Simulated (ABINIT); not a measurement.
# AlAs (F-43m): Bethe-Salpeter spectra with ABINIT, part 2 of 3

Wanted: excitons and ε₂ of AlAs (F-43m).

ABINIT 10.8.3.22 (patched build); LDA and many-body steps on it, plane waves. Known limits of the many-body steps: not at the basis limit; exchange with frozen shells missing; no spin-orbit coupling; coarse k mesh; bindings not settled in the k mesh.

So far. Step 5 (Excitons): The lowest state lies at 2.491 eV, 0.175 eV under the direct gap. Step 6 (Triplet (no exchange term)): The lowest triplet lies at 2.462 eV; without spin-orbit coupling triplets are dark, so no spectrum is read.

## 7. Beyond Tamm-Dancoff

Level of this step: Bethe-Salpeter equation on LDA with a scissors shift, plane waves, norm-conserving pseudopotentials (ABINIT).

run.abi reads:

```
acell 3*1.0 Angstrom
rprim 
  -0.000000000000 2.830400000000 2.830400000000
  2.830400000000 0.000000000000 2.830400000000
  2.830400000000 2.830400000000 0.000000000000
ntypat 2
znucl 13 33
natom 2
typat 1 2
xred 
  0.000000000000 0.000000000000 0.000000000000
  0.250000000000 0.250000000000 0.250000000000
pp_dirpath "pseudos"
pseudos "Al.upf, As.upf"
ecut 34
ngkpt 4 4 4
nshiftk 1
shiftk 0 0 0
kptopt 1
chksymbreak 0
istwfk *1
occopt 1
irdwfk 1
optdriver 99
bs_calctype 1
mbpt_sciss 0.831 eV
bs_loband 7
nband 13
bs_exchange_term 1
bs_coulomb_term 11
bs_coupling 1
bs_algorithm 1
bs_freq_mesh 0 7 0.05 eV
zcut 0.15 eV
ecuteps 3.6
ecutwfn 17
inclvkb 2
irdscr 1
indata_prefix "in"
outdata_prefix "out"
tmpdata_prefix "tmp"
```

Command:

```console
> abinit run.abi > log
```

Numbers of over 12 decimals in the logs are rounded to 6 here.

What it wrote:

```text
.Version 10.8.3.22 of ABINIT. v10.8.2 released Aug 2026.

 Symmetries : space group F-4 3 m (#216); Bravais cF (face-center cubic)
[... echo of the input left out ...]
== DATASET  1 ==================================================================
-   mpi_nproc: 1, omp_nthreads: -1 (-1 if OMP is not activated)

--- !DatasetInfo
iteration_state: {dtset: 1, }
dimensions: {natom: 2, nkpt: 8, mband: 13, nsppol: 1, nspinor: 1, nspden: 1, mpw: 1036, }
cutoff_energies: {ecut:  17.0, pawecutdg:  -1.0, }
electrons: {nelect:   1.80000000E+01, charge:   0.00000000E+00, occopt:   1.00000000E+00, tsmear:   1.00000000E-02, }

 Exciton: Calculation of dielectric properties by solving the Bethe-Salpeter equation
 in frequency domain and reciprocal space on a transitions basis set.
 Based on a program developed by L. Reining, V. Olevano, F. Sottile,
 S. Albrecht, and G. Onida. Incorporated in ABINIT by M. Giantomassi.

.Using double precision arithmetic ; gwpc =  8

[... cell and pseudopotentials left out ...]
--------------------------------------------------------------------------------

 ==== K-mesh for the wavefunctions ====
 Number of points in the irreducible wedge :     8
[... list of points left out ...]
 Together with 24 symmetry operations and time-reversal symmetry
 yields    64 points in the full Brillouin Zone.

 ==== Q-mesh for the screening function ====
 Number of points in the irreducible wedge :     8
[... list of points left out ...]
 Together with 24 symmetry operations and time-reversal symmetry
 yields    64 points in the full Brillouin Zone.

 vcoul_init : cutoff-mode = AUXILIARY_FUNCTION
 q-points for optical limit:   1
     1)      0.000010    0.000020    0.000030
 setmesh: FFT mesh size selected  =    24x   24x   24
[...]
q = (  0.982961  0.000000  0.000000) [r.l.u.]
 q = (  0.000000  0.982961  0.000000) [r.l.u.]
 q = (  0.000000  0.000000  0.982961) [r.l.u.]
 q = (  0.000000  0.851269  0.851269) [r.l.u.]
 q = (  0.851269  0.000000  0.851269) [r.l.u.]
 q = (  0.851269  0.851269  0.000000) [r.l.u.]
 Number of electrons calculated from density =   17.6258; Expected =   18.0000
 average of density, n =  0.057594
 r_s =    1.6064
 omega_plasma =   23.1497 [eV]

. Writing resonant excitonic Hamiltonian on file out_BSR; file size=   0.00 [Gb].
. Writing coupling excitonic Hamiltonian on file out_BSC; file size=   0.00 [Gb].
. Direct diagonalization of the full excitonic Hamiltonian, Matrix size= 1536
. Using LAPACK sequential version to solve FHv = ev with H positive definite.
 First excitonic eigenvalue:    2.49 [eV].
 Last  excitonic eigenvalue:   16.33 [eV].

 GW  direct gap       2.67  0.00 [eV]
 EXC direct gap       2.49  0.00 [eV]
 EXC binding energy   0.18  0.00 [eV]

 Excitonic eigenvalues up to the GW energy gap [eV]
769 (  2.49  0.00)
770 (  2.49  0.00)
771 (  2.49  0.00)

 Macroscopic dielectric function:
 omega [eV] <KS_RPA_nlf>  <GW_RPA_nlf>  <BSE>
   0.0000  17.4676   0.0000  14.1482   0.0000  15.0147   0.0000
   0.0500  17.4721   0.0274  14.1502   0.0121  15.0175   0.0168
   0.1000  17.4856   0.0549  14.1563   0.0242  15.0259   0.0338
[...]
0.4000  17.7629   0.2317  14.2780   0.0994  15.1956   0.1393
   0.4500  17.8440   0.2647  14.3130   0.1126  15.2447   0.1582

 Writing KS-RPA macroscopic dielectric function without local fields to file: out_RPA_NLF_MDF
 Writing GW-RPA macroscopic dielectric function without local fields to file: out_GW_NLF_MDF
 Writing EXC Macroscopic dielectric function to file: out_EXC_MDF

== END DATASET(S) ==============================================================
================================================================================

 -outvars: echo values of variables after computation  --------
           etotal      0.0000000000E+00
            nband          13
             nkpt           8
          spgroup         216
 [... the other variables as echoed above ...]

 Calculation completed.
```

Hardware: 1 MPI rank of Intel Xeon Platinum 8259CL at 2.50GHz (Skylake/Cascade Lake), shared host.

Numbers from this step:

| Property | Result |
| --- | --- |
| direct gap of the transition levels | 2.666 eV |
| transitions in the window | 768 |
| lowest state | 2.49 eV |
| binding of the lowest state below the direct gap | 0.1758 eV |
| Coulomb term of one mesh cell | 0.1837 eV |

The binding is 0.96 times the screened Coulomb term of one mesh cell (0.18 eV), so it is not shown settled.

The lowest state lies at 2.490 eV, 0.176 eV under the direct gap.

The ε₂ has structure finer than the step of the table below, so its rows give means over 0.2 eV, whole bins alone (the curve runs from 0 to 6.95 eV). Peaks (eV: height): BSE 2.50: 24.1, 3.45: 58.5, 4.75: 42.5, 6.05: 12.6; no electron-hole interaction 2.65: 16.4, 3.75: 48.0, 4.95: 60.0, 6.20: 19.4; Kohn-Sham, no shift 1.85: 16.4, 2.95: 48.0, 4.10: 59.3, 5.40: 19.3.

Mean over the three Cartesian directions of q; broadening 0.15 eV; transition window only. Limits: finite bands, cutoff and mesh; exchange with frozen shells missing; no spin-orbit coupling; coarse k mesh; exciton not shown settled in the k mesh. Table of ε₂ by photon energy; means over each step:

```tsv
photon energy (eV)	BSE	no electron-hole interaction	Kohn-Sham, no shift
0.2	0.0683	0.0488	0.111
0.4	0.140	0.0996	0.233
0.6	0.220	0.154	0.377
0.8	0.312	0.216	0.565
1.0	0.426	0.289	0.842
1.2	0.574	0.378	1.32
1.4	0.780	0.494	2.36
1.6	1.10	0.655	5.71
1.8	1.64	0.898	14.2
2.0	2.79	1.32	9.23
2.2	6.14	2.21	5.19
2.4	17.6	4.92	6.22
2.6	17.2	13.3	13.0
2.8	8.22	10.6	35.0
3.0	8.81	5.43	40.5
3.2	19.2	5.87	17.3
3.4	49.6	11.2	12.9
3.6	38.8	30.9	15.6
3.8	16.3	43.2	24.5
4.0	11.6	19.7	44.8
4.2	15.7	12.7	52.8
4.4	22.5	15.3	26.3
4.6	34.7	22.3	11.2
4.8	38.1	40.8	8.01
5.0	20.5	55.2	10.8
5.2	9.02	30.2	13.1
5.4	5.45	12.6	18.1
5.6	6.37	8.02	9.99
5.8	7.90	10.4	4.41
6.0	11.6	12.5	2.72
6.2	8.56	18.1	2.14
6.4	3.88	11.5	1.90
6.6	2.36	4.88	2.72
6.8	1.73	2.90	3.45
```

## 8. RPA with local fields (no direct term)

run.abi, as its differences from that of step 7:

```diff
@@ -29,6 +29,6 @@
 bs_exchange_term 1
-bs_coulomb_term 11
-bs_coupling 1
-bs_algorithm 1
-bs_freq_mesh 0 7 0.05 eV
+bs_coulomb_term 0
+bs_coupling 0
+bs_algorithm 2
+bs_freq_mesh 0 9 0.05 eV
 zcut 0.15 eV
@@ -38,2 +38,4 @@
 irdscr 1
+bs_haydock_niter 300
+bs_haydock_tol -0.02 0
 indata_prefix "in"
```

Command:

```console
> abinit run.abi > log
```

What it wrote:

```text
.Version 10.8.3.22 of ABINIT. v10.8.2 released Aug 2026.

 Symmetries : space group F-4 3 m (#216); Bravais cF (face-center cubic)
[... echo of the input left out ...]
== DATASET  1 ==================================================================
-   mpi_nproc: 1, omp_nthreads: -1 (-1 if OMP is not activated)

--- !DatasetInfo
iteration_state: {dtset: 1, }
dimensions: {natom: 2, nkpt: 8, mband: 13, nsppol: 1, nspinor: 1, nspden: 1, mpw: 1036, }
cutoff_energies: {ecut:  17.0, pawecutdg:  -1.0, }
[...]
0.0500  17.4721   0.0274  14.1502   0.0121  13.4083   0.0108
   0.1000  17.4856   0.0549  14.1563   0.0242  13.4137   0.0216
[...]
0.4000  17.7629   0.2317  14.2780   0.0994  13.5223   0.0886
   0.4500  17.8440   0.2647  14.3130   0.1126  13.5535   0.1004

== END DATASET(S) ==============================================================
================================================================================

 -outvars: echo values of variables after computation  --------
           etotal      0.0000000000E+00
            nband          13
             nkpt           8
          spgroup         216
 [... the other variables as echoed above ...]

 Calculation completed.
```

This step gave:

| Quantity | Value |
| --- | --- |
| direct gap of the transition levels | 2.666 eV |
| transitions in the window | 768 |

## 9. Model screening

run.abi, as its differences from that of step 8:

```diff
@@ -29,3 +29,3 @@
 bs_exchange_term 1
-bs_coulomb_term 0
+bs_coulomb_term 21
 bs_coupling 0
@@ -37,3 +37,4 @@
 inclvkb 2
-irdscr 1
+mdf_epsinf 15.61
+irdden 1
 bs_haydock_niter 300
```

Command:

```console
> abinit run.abi > log
```

What it wrote:

```text
.Version 10.8.3.22 of ABINIT. v10.8.2 released Aug 2026.

 Symmetries : space group F-4 3 m (#216); Bravais cF (face-center cubic)
[... echo of the input left out ...]
== DATASET  1 ==================================================================
-   mpi_nproc: 1, omp_nthreads: -1 (-1 if OMP is not activated)

--- !DatasetInfo
iteration_state: {dtset: 1, }
dimensions: {natom: 2, nkpt: 8, mband: 13, nsppol: 1, nspinor: 1, nspden: 1, mpw: 1036, }
cutoff_energies: {ecut:  17.0, pawecutdg:  -1.0, }
[...]
0.0500  17.4721   0.0274  14.1502   0.0121  15.0180   0.0153
   0.1000  17.4856   0.0549  14.1563   0.0242  15.0256   0.0307
[...]
0.4000  17.7629   0.2317  14.2780   0.0994  15.1797   0.1263
   0.4500  17.8440   0.2647  14.3130   0.1126  15.2242   0.1433

== END DATASET(S) ==============================================================
================================================================================

 -outvars: echo values of variables after computation  --------
           etotal      0.0000000000E+00
            nband          13
             nkpt           8
          spgroup         216
 [... the other variables as echoed above ...]

 Calculation completed.
```

This step gave:

```yaml
direct_gap_of_the_transition_levels: 2.666 eV
transitions_in_the_window: 768
coulomb_term_of_one_mesh_cell: 0.1837 eV
```

## 10. Empty states on the mesh, 4×4×4 mesh, 23 bands

This step: DFT, LDA, plane waves, norm-conserving pseudopotentials.

run.abi reads:

```
acell 3*1.0 Angstrom
rprim 
  -0.000000000000 2.830400000000 2.830400000000
  2.830400000000 0.000000000000 2.830400000000
  2.830400000000 2.830400000000 0.000000000000
ntypat 2
znucl 13 33
natom 2
typat 1 2
xred 
  0.000000000000 0.000000000000 0.000000000000
  0.250000000000 0.250000000000 0.250000000000
pp_dirpath "pseudos"
pseudos "Al.upf, As.upf"
ecut 34
ngkpt 4 4 4
nshiftk 1
shiftk 0.11 0.21 0.31
kptopt 3
chksymbreak 0
iscf -2
irdden 1
istwfk *1
nband 23
nbdbuf 4
tolwfr 1e-09
nstep 60
prtvol 0
indata_prefix "in"
outdata_prefix "out"
tmpdata_prefix "tmp"
```

Command:

```console
> abinit run.abi > log
```

What it wrote:

```text
.Version 10.8.3.22 of ABINIT. v10.8.2 released Aug 2026.

 Symmetries : space group F-4 3 m (#216); Bravais cF (face-center cubic)
[... echo of the input left out ...]
== DATASET  1 ==================================================================
-   mpi_nproc: 1, omp_nthreads: -1 (-1 if OMP is not activated)

--- !DatasetInfo
iteration_state: {dtset: 1, }
dimensions: {natom: 2, nkpt: 64, mband: 23, nsppol: 1, nspinor: 1, nspden: 1, mpw: 2910, }
cutoff_energies: {ecut:  34.0, pawecutdg:  -1.0, }
[...]
-1.13535   -1.13526   -1.13523   -1.13489   -1.13478   -0.30007    0.11750    0.13164
   0.13459    0.22024    0.28941    0.29736    0.30021    0.45256    0.46340    0.46893
   0.55292    0.55756    0.57349    0.69112    0.96771    0.97746    0.99324
 prteigrs : prtvol=0 or 1, do not print more k-points.

== END DATASET(S) ==============================================================
================================================================================

 -outvars: echo values of variables after computation  --------
            nband          23
             nkpt          64
          spgroup         216
 [... the other variables as echoed above ...]

 Calculation completed.
```

This step gave:

```yaml
gap: 1.510 eV
k_of_the_valence_top: 0.0275, 0.0525, 0.0775
k_of_the_conduction_bottom: 0.0275, -0.4475, -0.4225
least_direct_gap: 2.331 eV
k_points_computed: 64
lowest_point_of_the_top_converged_band_above_the_valence_top: 11.94 eV
```

On this mesh the gap is 1.510 eV.

## 11. Shifted k mesh (4×4×4)

This step: Bethe-Salpeter equation on LDA with a scissors shift, plane waves, norm-conserving pseudopotentials.

run.abi, as its differences from that of step 10:

```diff
@@ -20,10 +20,23 @@
 chksymbreak 0
-iscf -2
+istwfk *1
+occopt 1
+irdwfk 1
+optdriver 99
+bs_calctype 1
+mbpt_sciss 0.831 eV
+bs_loband 7
+nband 13
+bs_exchange_term 1
+bs_coulomb_term 21
+bs_coupling 0
+bs_algorithm 2
+bs_freq_mesh 0 9 0.05 eV
+zcut 0.15 eV
+ecuteps 3
+ecutwfn 17
+inclvkb 2
+mdf_epsinf 15.61
 irdden 1
-istwfk *1
-nband 23
-nbdbuf 4
-tolwfr 1e-09
-nstep 60
-prtvol 0
+bs_haydock_niter 300
+bs_haydock_tol -0.02 0
 indata_prefix "in"
```

Command:

```console
> abinit run.abi > log
```

What it wrote:

```text
.Version 10.8.3.22 of ABINIT. v10.8.2 released Aug 2026.

 Symmetries : space group F-4 3 m (#216); Bravais cF (face-center cubic)
[... echo of the input left out ...]
== DATASET  1 ==================================================================
-   mpi_nproc: 1, omp_nthreads: -1 (-1 if OMP is not activated)

--- !DatasetInfo
iteration_state: {dtset: 1, }
dimensions: {natom: 2, nkpt: 64, mband: 13, nsppol: 1, nspinor: 1, nspden: 1, mpw: 1032, }
cutoff_energies: {ecut:  17.0, pawecutdg:  -1.0, }
[...]
0.0500  12.3771   0.0121  10.3939   0.0064  11.0096   0.0080
   0.1000  12.3831   0.0243  10.3971   0.0128  11.0135   0.0160
[...]
0.4000  12.5054   0.1001  10.4613   0.0520  11.0938   0.0652
   0.4500  12.5407   0.1135  10.4797   0.0588  11.1169   0.0738

== END DATASET(S) ==============================================================
================================================================================

 -outvars: echo values of variables after computation  --------
           etotal      0.0000000000E+00
            nband          13
             nkpt          64
          spgroup         216
 [... the other variables as echoed above ...]

 Calculation completed.
```

This step gave:

| Item | Value |
| --- | --- |
| direct gap of the transition levels | 3.162 eV |
| transitions in the window | 768 |
| Coulomb term of one mesh cell | 0.1837 eV |

Mean over the three Cartesian directions of q; broadening 0.15 eV; transition window only. Limits: finite bands, cutoff and mesh; exchange with frozen shells missing; no spin-orbit coupling; coarse k mesh; exciton not shown settled in the k mesh. ε₂ against photon energy; read off at these points:

```tsv
photon energy (eV)	BSE	no electron-hole interaction	Kohn-Sham, no shift
0.000	0	0	0
0.250	0.039	0.0312	0.0593
0.500	0.0798	0.0637	0.123
0.750	0.125	0.0989	0.195
1.000	0.176	0.139	0.285
1.250	0.239	0.185	0.405
1.500	0.319	0.242	0.582
1.750	0.426	0.315	0.890
2.000	0.583	0.415	1.62
2.250	0.840	0.562	4.63
2.500	1.35	0.808	5.21
2.750	2.83	1.33	6.12
3.000	8.35	3.14	17.4
3.250	6.25	6.27	23.3
3.500	12.4	5.00	14.7
3.750	27.6	12.0	17.1
3.850	28.0	18.7	18.9
4.000	21.7	22.8	26.9
4.050	18.9	23.4	30.4
4.250	17.5	16.5	39.5
4.500	20.1	16.3	24.0
4.750	31.5	21.6	14.8
4.850	33.1	28.3	13.9
5.000	26.5	38.0	12.4
5.050	23.3	39.9	11.8
5.250	16.1	28.7	10.8
5.500	10.9	16.7	11.0
5.750	8.84	13.4	8.61
6.000	8.29	11.0	5.33
6.250	8.89	11.0	4.29
6.500	6.70	9.70	3.91
6.750	4.75	5.89	3.25
7.000	3.55	4.62	3.93
7.250	3.29	3.99	3.50
7.500	3.01	3.30	3.43
7.750	3.52	3.76	3.27
8.000	3.25	3.70	2.98
8.250	3.46	3.53	2.29
8.500	3.29	3.50	1.93
8.750	3.13	3.10	2.01
9.000	2.44	2.51	1.68
```

## 12. Empty states on the mesh, 6×6×6 mesh, 23 bands

This step: DFT, LDA, plane waves, norm-conserving pseudopotentials.

run.abi reads:

```
acell 3*1.0 Angstrom
rprim 
  -0.000000000000 2.830400000000 2.830400000000
  2.830400000000 0.000000000000 2.830400000000
  2.830400000000 2.830400000000 0.000000000000
ntypat 2
znucl 13 33
natom 2
typat 1 2
xred 
  0.000000000000 0.000000000000 0.000000000000
  0.250000000000 0.250000000000 0.250000000000
pp_dirpath "pseudos"
pseudos "Al.upf, As.upf"
ecut 34
ngkpt 6 6 6
nshiftk 1
shiftk 0.11 0.21 0.31
kptopt 3
chksymbreak 0
iscf -2
irdden 1
istwfk *1
nband 23
nbdbuf 4
tolwfr 1e-09
nstep 60
prtvol 0
indata_prefix "in"
outdata_prefix "out"
tmpdata_prefix "tmp"
```

Command:

```console
> abinit run.abi > log
```

What it wrote:

```text
.Version 10.8.3.22 of ABINIT. v10.8.2 released Aug 2026.

 Symmetries : space group F-4 3 m (#216); Bravais cF (face-center cubic)
[... echo of the input left out ...]
== DATASET  1 ==================================================================
-   mpi_nproc: 1, omp_nthreads: -1 (-1 if OMP is not activated)

--- !DatasetInfo
iteration_state: {dtset: 1, }
dimensions: {natom: 2, nkpt: 216, mband: 23, nsppol: 1, nspinor: 1, nspden: 1, mpw: 2912, }
cutoff_energies: {ecut:  34.0, pawecutdg:  -1.0, }
[...]
-1.13537   -1.13533   -1.13531   -1.13494   -1.13486   -0.30095    0.12688    0.13420
   0.13553    0.21217    0.29132    0.29496    0.29620    0.45766    0.46206    0.46964
   0.55320    0.55537    0.56337    0.68222    0.98630    0.99009    0.99842
 prteigrs : prtvol=0 or 1, do not print more k-points.

== END DATASET(S) ==============================================================
================================================================================

 -outvars: echo values of variables after computation  --------
            nband          23
             nkpt         216
          spgroup         216
 [... the other variables as echoed above ...]

 Calculation completed.
```

Numbers from this step:

```yaml
gap: 1.422 eV
k_of_the_valence_top: 0.0183, 0.035, 0.0517
k_of_the_conduction_bottom: 0.0183, -0.465, -0.4483
least_direct_gap: 2.085 eV
k_points_computed: 216
lowest_point_of_the_top_converged_band_above_the_valence_top: 11.64 eV
```

On this mesh the gap is 1.422 eV.

## 13. Denser, shifted k mesh (6×6×6)

This step: Bethe-Salpeter equation on LDA with a scissors shift, plane waves, norm-conserving pseudopotentials.

run.abi, as its differences from that of step 12:

```diff
@@ -20,10 +20,23 @@
 chksymbreak 0
-iscf -2
+istwfk *1
+occopt 1
+irdwfk 1
+optdriver 99
+bs_calctype 1
+mbpt_sciss 0.831 eV
+bs_loband 7
+nband 13
+bs_exchange_term 1
+bs_coulomb_term 21
+bs_coupling 0
+bs_algorithm 2
+bs_freq_mesh 0 9 0.05 eV
+zcut 0.15 eV
+ecuteps 3
+ecutwfn 17
+inclvkb 2
+mdf_epsinf 15.61
 irdden 1
-istwfk *1
-nband 23
-nbdbuf 4
-tolwfr 1e-09
-nstep 60
-prtvol 0
+bs_haydock_niter 300
+bs_haydock_tol -0.02 0
 indata_prefix "in"
```

Command:

```console
> abinit run.abi > log
```

What it wrote:

```text
.Version 10.8.3.22 of ABINIT. v10.8.2 released Aug 2026.

 Symmetries : space group F-4 3 m (#216); Bravais cF (face-center cubic)
[... echo of the input left out ...]
== DATASET  1 ==================================================================
-   mpi_nproc: 1, omp_nthreads: -1 (-1 if OMP is not activated)

--- !DatasetInfo
iteration_state: {dtset: 1, }
dimensions: {natom: 2, nkpt: 216, mband: 13, nsppol: 1, nspinor: 1, nspden: 1, mpw: 1036, }
cutoff_energies: {ecut:  17.0, pawecutdg:  -1.0, }
[...]
0.0500  10.9621   0.0102   9.2672   0.0054   9.7361   0.0065
   0.1000  10.9671   0.0204   9.2698   0.0108   9.7394   0.0131
[...]
0.4000  11.0696   0.0839   9.3239   0.0438   9.8050   0.0533
   0.4500  11.0992   0.0951   9.3393   0.0495   9.8238   0.0602

== END DATASET(S) ==============================================================
================================================================================

 -outvars: echo values of variables after computation  --------
           etotal      0.0000000000E+00
            nband          13
             nkpt         216
          spgroup         216
 [... the other variables as echoed above ...]

 Calculation completed.
```

Numbers from this step:

```
direct gap of the transition levels : 2.917 eV
transitions in the window           : 2592
Coulomb term of one mesh cell       : 0.1225 eV
```

(Continued in part 3 of 3.)

[Paths, hosts, dates, memory and timing lines, banners, echoed tables and standing remarks are left out of the program output.]

[Logs are printed without paths, hosts, clocks, repeated set-up lines and the standing remarks that a program may print on its own settings, such as how far it seeks lower states.]

[Runs of the session that timed out or met a known fault of the program may be left out.]

[Hosts, paths, dates, database ids (printed as entryN), source tags and the programs' standing remarks are cut or masked in the printed files.]

[G0W0 gaps are taken among the corrected bands and points alone; a level outside them can change the order at an edge.]

[Where the unnamed code stands beside ABINIT at settings called matched, ABINIT's density can come from a denser mesh and the files from another edition; pairs whose starting gaps differed by over 0.03 eV were left out, so agreement reads better than it is.]
